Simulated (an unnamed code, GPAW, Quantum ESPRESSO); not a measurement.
# Bands by layer and vacuum level of the (110) face of bcc Li (6-atom slab), part 6 of 6

How far below the vacuum do the levels of the (110) face of bcc Li (6-atom slab) lie, and where along the normal do they sit?

unnamed code, Quantum ESPRESSO 7.5 and GPAW 26.7.0; DFT, PBEsol, plane-wave PAW, default files, scalar-relativistic (the session's first sound run).

So far. Step 2 (The crystal that the slab is cut from): At the Fermi level the DOS is 0.48 states/eV a cell. Step 4 (Layer-resolved bands, DOS and potential): The largest force component on a free atom is 0.007 eV/Å, so the atoms are at rest for these settings too. At the Fermi level the DOS is 2.89 states/eV a cell.

## (9) GPAW, plane waves

This step: DFT, PBEsol, PAW datasets of GPAW, plane waves, scalar-relativistic (GPAW 26.7.0).

GPAW, with its own PAW datasets and plane waves, is a further check on the main run's cell.

Contents of run.py:

```python
import json
import numpy as np
from ase import Atoms
from ase.parallel import paropen
from gpaw import GPAW, PW, FermiDirac, Mixer, MixerDif, setup_paths

setup_paths.insert(0, '.')
atoms = Atoms(['Li', 'Li', 'Li', 'Li', 'Li', 'Li'],
              cell=[[3.039143, -0.0, 0.0], [-4.052191, 2.865331, 0.0], [0.0, 0.0, 26.407249]],
              scaled_positions=[[1.0, 1.0, 0.723839], [1.0, 0.5, 0.637044], [1.0, 1.0, 0.546984], [1.0, 0.5, 0.453016], [1.0, 1.0, 0.362956], [1.0, 0.5, 0.276161]],
              pbc=(True, True, True))
params = dict(mode=PW(500),
              xc='PBEsol',
              kpts={'size': (20, 20, 1), 'gamma': True},
              occupations=FermiDirac(0.05),
              nbands=-9,
              maxiter=200,
              txt='gs.txt',
              mixer=Mixer(0.05, 8, 80))
atoms.calc = calc = GPAW(**params)
atoms.get_potential_energy()
ef = calc.get_fermi_level()
nk, ns = len(calc.get_ibz_k_points()), calc.get_number_of_spins()
out = dict(free=atoms.get_potential_energy(force_consistent=True), ef=ef, nel=calc.get_number_of_electrons(), cell=atoms.cell[:], frac=atoms.get_scaled_positions(wrap=False),
           eig=[[calc.get_eigenvalues(k, s) for k in range(nk)] for s in range(ns)], forces=atoms.get_forces(apply_constraint=False))
out['v'] = calc.get_electrostatic_potential().mean(axis=(0, 1))
out['site_potential'] = calc.get_atomic_electrostatic_potentials()
dos = calc.dos(shift_fermi_level=False)
e = ef + np.arange(-30, 12, 0.05)
out['e'], out['dos'] = e - ef, dos.raw_dos(e, width=0.15)
kpts = [[0.5, 0.0, 0.0], [0.458333, 0.0, 0.0], [0.416667, 0.0, 0.0], [0.375, 0.0, 0.0], ..., [0.025, 0.025, 0.0]]  # list cut here
bands = calc.fixed_density(kpts=kpts, symmetry='off', txt='bands.txt', convergence={'bands': -2})
out['band_e'] = [[bands.get_eigenvalues(k, s) for k in range(len(kpts))] for s in range(ns)]
bands.write('bands.gpw', mode='all')
with paropen('out.json', 'w') as f:
    json.dump(out, f, default=lambda a: a.tolist())
```

Run with:

```bash
$ gpaw-setup -f PBEsol Li > setup.log
$ OMP_NUM_THREADS=1 mpirun -n 4 gpaw python run.py > run.log
```

Numbers of over 12 decimals in the logs are rounded to 6 here.

Output:

```text
__  _  _
 | _ |_)|_||  |
 |__||  | ||/\| - 26.7.0

units:  Angstrom and eV
cores:  4
OpenMP: True

Versions:

Paths:

Git-hashes:

OMP_NUM_THREADS: 1

Environment variables:
  GPAW_CPUPY:          False
  GPAW_DEBUG:          False
  GPAW_MPI_BACKEND:    cgpaw
  GPAW_MPI_OPTIONS:    None
  GPAW_NO_C_EXTENSION: False
  GPAW_NO_GPU_MPI:     False
  GPAW_TRACE:          False
  GPAW_USE_GPUS:       False

Input parameters:
  mode=PW(ecut=500.0),
  kpts=MonkhorstPack(size=(20, 20, 1), gamma=True),
  maxiter=200,
  mixer=Pulay(name='pulay', nmaxold=8, beta=0.05, weight=80, sigma=0.015, g_ss=None),
  nbands=-9,
  occupations=Occupations(name='fermi-dirac', width=0.05, fixmagmom=False),
  xc=XC(name='PBEsol')

Diagonalizing LCAO Hamiltonian
Converting LCAO to pw mode

        Li

            Li

        Li

            Li

        Li

            Li

Atoms  # Å, Bohr magnetons
|   | symbol |         x |        y |         z |    initial magnetic moments |
|---|--------|-----------|----------|-----------|-----------------------------|
| 0 |     Li | -1.013048 | 2.865331 | 19.114597 | ( 0.0000,  0.0000,  0.0000) |
| 1 |     Li |  1.013048 | 1.432665 | 16.822580 | ( 0.0000,  0.0000,  0.0000) |
| 2 |     Li | -1.013048 | 2.865331 | 14.444343 | ( 0.0000,  0.0000,  0.0000) |
| 3 |     Li |  1.013048 | 1.432665 | 11.962906 | ( 0.0000,  0.0000,  0.0000) |
| 4 |     Li | -1.013048 | 2.865331 |  9.584669 | ( 0.0000,  0.0000,  0.0000) |
| 5 |     Li |  1.013048 | 1.432665 |  7.292652 | ( 0.0000,  0.0000,  0.0000) |

Unit cell  # Å
| periodic |         x |         y |         z |   lengths |     angles |
|----------|-----------|-----------|-----------|-----------|------------|
|      yes |  3.039143 | -0.000000 |  0.000000 |  3.039143 |  90.000000 |
|      yes | -4.052191 |  2.865331 |  0.000000 |  4.962900 |  90.000000 |
|      yes |  0.000000 |  0.000000 | 26.407249 | 26.407249 | 144.735617 |

Number of symmetries: 2
Symmetry operations  # r_c * U_cc + t_c -> r_c
|   | kind |            matrix            |
|---|------|------------------------------|
| 0 |  E   |  1, 0, 0,  0, 1, 0,  0, 0, 1 |
| 1 |  C2  | -1, 0, 0,  0,-1, 0,  0, 0, 1 |

BZ-sampling:
  Number of BZ points: 400
  Number of IBZ points: 202

  Monkhorst-Pack size: [20, 20, 1]
  Monkhorst-Pack shift: [0.025, 0.025, 0.0]

K-points  # in reciprocal-cell coordinates
|     |                                coordinates |     weight |
|-----|--------------------------------------------|------------|
|   0 | ( -0.00000000,  -0.00000000,   0.00000000) | 0.00250000 |
|   1 | ( -0.00000000,   0.05000000,   0.00000000) | 0.00500000 |
|   2 | ( -0.00000000,   0.10000000,   0.00000000) | 0.00500000 |
|   3 | ( -0.00000000,   0.15000000,   0.00000000) | 0.00500000 |
|   4 | ( -0.00000000,   0.20000000,   0.00000000) | 0.00500000 |
|   5 | ( -0.00000000,   0.25000000,   0.00000000) | 0.00500000 |
|   6 | ( -0.00000000,   0.30000000,   0.00000000) | 0.00500000 |
|   7 | ( -0.00000000,   0.35000000,   0.00000000) | 0.00500000 |
|   8 | ( -0.00000000,   0.40000000,   0.00000000) | 0.00500000 |
|   9 | ( -0.00000000,   0.45000000,   0.00000000) | 0.00500000 |
| ... |                                            |            |
| 201 | (  0.50000000,   0.50000000,   0.00000000) | 0.00250000 |

Plane wave coefficients: 5919
Cutoff: 500.0 eV

Spin-components: 1 (collinear spins)
Bands:           12
Projectors:      30
Spin-degeneracy: 2
Datatype:        complex128

  Storage: CPU
  Wave functions: 228_011_136 bytes (57_002_784 per core)
  Projectors: 380_018_560 bytes (95_004_640 per core)

Parallelization:
  kpt:    4
  domain: 1
  band:   1

Density:
  Valence electrons: 6.0
  Components: 1
  Grid points: [ 16  27 140]
  Charge: 0.0  # |e|

Potential:
  Grid points: [ 16  27 140]

species:
  Li:
    name:    Lithium
    Z:       3.0
    valence: 1
    core:    2
    charge:  0.0  # [|e|]
    compensation charges:
      type: gauss
      rc: 0.33  # [Å]
      lmax: 2
    cutoffs:
      filter: 1.91  # [Å]
      core: 2.55  # [Å]
    projectors
    | kind |    occ | energy [eV] | rcut [Å] |
    |------|--------|-------------|----------|
    |   2s |  1.000 |      -2.822 |    1.058 |
    |   2p |  0.000 |      -1.056 |    1.058 |
    |    s |        |      24.389 |    1.058 |
    |    p |        |      26.155 |    1.058 |
    |    d |        |       0.000 |    1.058 |

    Using partial waves for Li as LCAO basis

Reference energy: -1206.215239  # eV

eigensolver:
  PPCG
  Converge bands: occupied
  niter=2

density mixing:
  Pulay-Mixer
  Linear mixing parameters: 0.05
  Old densities: 8
  Fourier metric: weight=80, sigma=0.015

occupation numbers:
  Fermi-Dirac:
    width: 0.0500  # eV

poisson solver:
  ecut: 4000.0  # eV

xc functional:
  name: PBEsol with 2 nearest neighbor stencil

convergence criteria:
- Maximum [total energy] change in last 3 cyles: 0.0005 eV / valence electron
- Maximum integral of absolute [dens]ity change: 0.0001 electrons / valence electron
- Maximum integral of absolute [eigenst]ate change: 4e-08 eV^2 / valence electron
maximum number of iterations: 200

SCF iterations
|iter     |      energy | eigst |  dens |
|---------|-------------|-------|-------|
|iter:   1|  -11.672637 | -0.10 |       |
|iter:   2|  -11.421548 | -1.31 | -0.68 |
|iter:   3|  -11.351831 | -2.70 | -0.81 |
|iter:   4|  -11.250412 | -3.02 | -0.89 |
|iter:   5|  -11.239268 | -3.08 | -1.13 |
|iter:   6|  -11.238122 | -3.39 | -1.34 |
|iter:   7|  -11.238729c| -4.57 | -1.53 |
|iter:   8|  -11.246751 | -3.21 | -1.57 |
|iter:   9|  -11.243340 | -3.68 | -1.58 |
|iter:  10|  -11.242918 | -5.46 | -2.03 |
|iter:  11|  -11.242842c| -4.69 | -2.15 |
|iter:  12|  -11.242822c| -6.30 | -3.01 |
|iter:  13|  -11.242830c| -6.98 | -3.43 |
|iter:  14|  -11.242820c| -7.21 | -3.25 |
|iter:  15|  -11.242820c| -7.48c| -4.31c|

Converged in 15 steps
Energy contributions relative to reference atoms: (reference = -1206.215239)

Energy contributions:
  Kinetic:          11.217064
  Coulomb:          -9.733377
  Zero:              0.000366
  External:          0.000000
  Xc:              -12.714914
  Entropy:          -0.023918
  Spinorbit:         0.000000
  ----------------------------
  Free energy:     -11.254779
  Extrapolated:    -11.242820

dipole moment: (-3.494607, -4.942102, 0.000114)  # |e|*Ang

Fermi level: -1.188
Eigenvalues  # (at kpt = [-0.000, -0.000, 0.000])
| band index |      eig [eV] | occ [0-2] |
|------------|---------------|-----------|
|          0 |        -4.631 |     2.000 |
|          1 |        -4.362 |     2.000 |
|          2 |        -3.802 |     2.000 |
|          3 |        -3.034 |     2.000 |
|          4 |        -2.122 |     2.000 |
|          5 |        -1.210 |     1.224 |
|          6 |        -0.750 |     0.000 |
|          7 |         1.658 |     0.000 |
|          8 |         1.891 |     0.000 |
|          9 |         3.120 |     0.000 |
|         10 |         3.155 |     0.000 |
|         11 |         4.918 |     0.000 |

No gap
No difference between direct/indirect transitions

Forces  # eV/Ang
|       x |       y |        z |
|---------|---------|----------|
| 0.00000 | 0.00000 |  0.00729 |  # Li   0
| 0.00000 | 0.00000 |  0.00654 |  # Li   1
| 0.00000 | 0.00000 | -0.05410 |  # Li   2
| 0.00000 | 0.00000 |  0.05412 |  # Li   3
| 0.00000 | 0.00000 | -0.00660 |  # Li   4
| 0.00000 | 0.00000 | -0.00723 |  # Li   5

  Forces:  0.565  # ╸

Max RSS: 406.266  # MiB
```

This step gave:

```yaml
free_energy: -11.25 eV
fermi_energy: -1.188 eV
work_function_upper_face: 3.174 eV
work_function_lower_face: 3.174 eV
dos_at_the_fermi_level: 2.886 states/eV/cell
```

A(k,E), total over k along the path and E. Zero: Fermi level.

Ten even steps from '_' (0.01 eV⁻¹) to '@' (6.24 eV⁻¹), each cell a mean:
```
::--++--..__________..________........____..____________..__
..::**::..__________..______......__::..__..__________..____
..::==......______..::..____........::::::....________::..__
::::--::..::..____::....__..::::....::**==..::..____........
--::::::....::::::....----==::......::==--....::::::::..::--
::____::....::::::....::@@++::::::..::----......::::....::##
______::::............----==::....::::..::..............::--
______..::..::::::..::--__..--::::::..__..::....::::....::..
________::::......::::..____::----::______--..........::::__
________::::::::::::::________....________::::..::::..::..__
________..--::..::::::____________________..::::....::::____
__________::::::::--________________________::--::::--..____
____________------..__________________________::----::______
______________..________________________________....________
____________________________________________________________
____________________________________________________________
____________________________________________________________
____________________________________________________________
____________________________________________________________
____________________________________________________________
____________________________________________________________
____________________________________________________________
```
Columns: k along the path (Å⁻¹) from 0 to 6.74 (not evenly spaced); rows upwards: E (eV) from -7.7 to 2.65.

Peaks of A(k,E) at the labelled points: for each region the eleven nearest the zero at most, each over 6 % of that point's highest, and the highest may be left out; weight and spread sum the levels within three half widths or 0.3 eV, so near peaks share levels. Peaks of the spectral function:

| point | weight on | E (eV) | A (1/eV) | weight near the peak | rms spread of levels (eV) |
| --- | --- | --- | --- | --- | --- |
| (½,0) | total | 0.3 | 2.243 | 2 | 0.148 |
| (½,0) | total | 0.5 | 2.292 | 2 | 0.148 |
| (½,0) | total | 1.26 | 1.895 | 1 | 0 |
| (½,0) | total | 2.2 | 1.911 | 1 | 0 |
| (½,0) | top | 0.52 | 0.892 | 0.711 | 0.143 |
| (½,0) | top | 1.26 | 0.572 | 0.292 | 0 |
| (½,0) | top | 2.22 | 0.597 | 0.31 | 0 |
| (½,0) | middle | 0.26 | 0.832 | 0.579 | 0.12 |
| (½,0) | middle | 1.26 | 0.75 | 0.417 | 0 |
| (½,0) | middle | 2.2 | 0.717 | 0.38 | 0 |
| Γ | total | -3.22 | 2.437 | 2 | 0.134 |
| Γ | total | -2.62 | 2.005 | 2 | 0.28 |
| Γ | total | -1.84 | 1.859 | 1 | 0 |
| Γ | total | -0.94 | 1.823 | 1 | 0 |
| Γ | total | -0.02 | 1.973 | 2 | 0.23 |
| Γ | total | 0.42 | 1.931 | 2 | 0.23 |
| Γ | top | -3.2 | 0.907 | 0.993 | 0.324 |
| Γ | top | -2.62 | 0.646 | 0.742 | 0.276 |
| Γ | top | -1.84 | 0.622 | 0.333 | 0 |
| Γ | top | -0.94 | 0.635 | 0.346 | 0 |
| Γ | top | -0.02 | 0.829 | 0.805 | 0.229 |
| Γ | top | 0.42 | 0.726 | 0.805 | 0.229 |
| Γ | middle | -3.44 | 0.919 | 0.639 | 0.112 |
| Γ | middle | -2.62 | 0.71 | 0.516 | 0.249 |
| Γ | middle | -1.84 | 0.612 | 0.333 | 0 |
| Γ | middle | -0.94 | 0.545 | 0.307 | 0 |
| Γ | middle | 0 | 0.295 | 0.373 | 0.216 |
| Γ | middle | 0.44 | 0.451 | 0.373 | 0.216 |
| (0,½) | total | 0.04 | 7.123 | 6 | 0.132 |
| (0,½) | top | 0.06 | 2.325 | 1.988 | 0.134 |
| (0,½) | middle | 0.02 | 2.476 | 2.025 | 0.128 |
| (½,½) | total | 0.04 | 7.123 | 6 | 0.132 |
| (½,½) | top | 0.06 | 2.325 | 1.988 | 0.134 |
| (½,½) | middle | 0.02 | 2.476 | 2.025 | 0.128 |
| (½,−½) | total | 0.04 | 7.123 | 6 | 0.132 |
| (½,−½) | top | 0.06 | 2.325 | 1.988 | 0.134 |
| (½,−½) | middle | 0.02 | 2.476 | 2.025 | 0.128 |

The planar mean, electrostatic potential oscillates, so the rows of the table below give means over windows of 2.4 Å about each position, cut where the curve ends. Its maxima inside the range that stand out by 2 % of the span (Å: eV): 8.4: 1.50, 10.8: 1.70, 13.2: 1.90, 15.7: 1.70, 18.0: 1.50. Its minima: 7.3: -3.27, 9.6: -2.89, 12.0: -2.98, 14.4: -2.98, 16.8: -2.89, 19.1: -3.27.

From the Fermi level. Table of planar mean, electrostatic potential by z; means over each step:

z (Å), planar mean, electrostatic potential (eV) and a bar from the least value:
```
     1.20       3.17 ##############################
     3.60       3.15 ##############################
     6.00       1.15 ##############
     8.40      -0.58 
    10.80      -0.31 ##
    13.20      -0.08 ####
    15.60      -0.31 ##
    18.00      -0.58 
    20.40       1.13 ##############
    22.80       3.15 ##############################
    25.20       3.17 ##############################
```

The DOS by E, zero at the Fermi level; read off at these points:

E (eV), DOS (states/eV/cell) and a bar:
```
    -4.70       0.00 
    -4.40       0.00 
    -4.10       0.00 
    -3.90       0.00 
    -3.60       0.03 
    -3.30       0.50 ###
    -3.00       0.95 #####
    -2.70       1.09 ######
    -2.40       1.46 ########
    -2.20       1.40 ########
    -1.90       1.64 #########
    -1.60       1.93 ###########
    -1.30       1.89 ###########
    -1.00       2.14 ############
    -0.70       2.65 ###############
    -0.50       2.30 #############
    -0.20       2.75 ###############
     0.00       2.89 ################
     0.10       3.10 #################
     0.30       3.83 #####################
     0.40       3.76 #####################
     0.70       3.52 ####################
     1.00       2.95 #################
     1.20       2.82 ################
     1.50       2.36 #############
     1.80       1.72 ##########
     2.10       1.18 #######
     2.40       1.11 ######
     2.70       0.95 #####
     2.90       1.91 ###########
     3.20       5.37 ##############################
     3.50       5.06 ############################
```

Levels are drawn here with a half width of 0.2 eV, so heights of A(k,E) don't compare between steps with other widths.

## (10) One cell, several programs

Same cell, functional and SCF mesh; potentials, basis and cutoffs are each program's own. Levels count from each run's own zero.

| quantity | unnamed code | QE | GPAW |
| --- | --- | --- | --- |
| work function, upper face (eV) | 3.17 | 3.17 | 3.17 |
| level at (½,0) (eV) | 0.25 | 0.25 | 0.25 |
| level at (½,0) (eV) | 0.54 | 0.54 | 0.54 |
| level at (½,0) (eV) | 1.26 | 1.26 | 1.26 |
| level at (½,0) (eV) | 2.21 | 2.21 | 2.21 |
| level at Γ (eV) | -1.85 | -1.84 | -1.85 |
| level at Γ (eV) | -0.93 | -0.93 | -0.93 |
| level at Γ (eV) | -0.02 | -0.02 | -0.02 |
| level at Γ (eV) | 0.44 | 0.44 | 0.44 |
| level at (0,½) (eV) | -0.07 | -0.07 | -0.07 |
| level at (0,½) (eV) | 0.06 | 0.06 | 0.06 |
| level at (0,½) (eV) | 0.26 | 0.26 | 0.26 |

## (11) Outcome

```json
{
 "work function": "3.17 eV"
}
```

The Fermi level of the (110) face of bcc Li (6-atom slab) lies 3.17 eV below the vacuum. No level with weight over 0.3 between −3.0 and 2.7 eV at the labelled points has over 36 % of its weight in the top region and under 6 % in the middle, the test used here for a surface state; levels near these limits can still be surface states of a thicker slab. The plane-wave programs agree on the work function, upper face to 0.01 eV. Over the 11 levels in this table, those of QE differ from the unnamed code's by 0.001 eV on average and 0.002 eV at most, matching each to the nearest level within 0.3 eV. Over the 11 levels in this table, those of GPAW differ from the unnamed code's by 0.000 eV on average and 0.001 eV at most, matching each to the nearest level within 0.3 eV. Small or evenly spaced maxima in the DOS and spectra can be ripples of the k-mesh or the slab's few quantum-well levels. The slab's own atoms span 11.8 Å, so bulk bands appear as a few quantum-well levels, and states of the two faces can mix.

[Logs are printed without paths, hosts, clocks, repeated set-up lines and the standing remarks that a program may print on its own settings, such as how far it seeks lower states.]

[Hosts, paths, dates, database ids (printed as entryN), source tags and the programs' standing remarks are cut or masked in the printed files.]

[Maps of the electrostatic potential energy from the unnamed code leave out the sawtooth potential of an applied field or a dipole correction, so their vacuum need not be flat; work functions include it.]
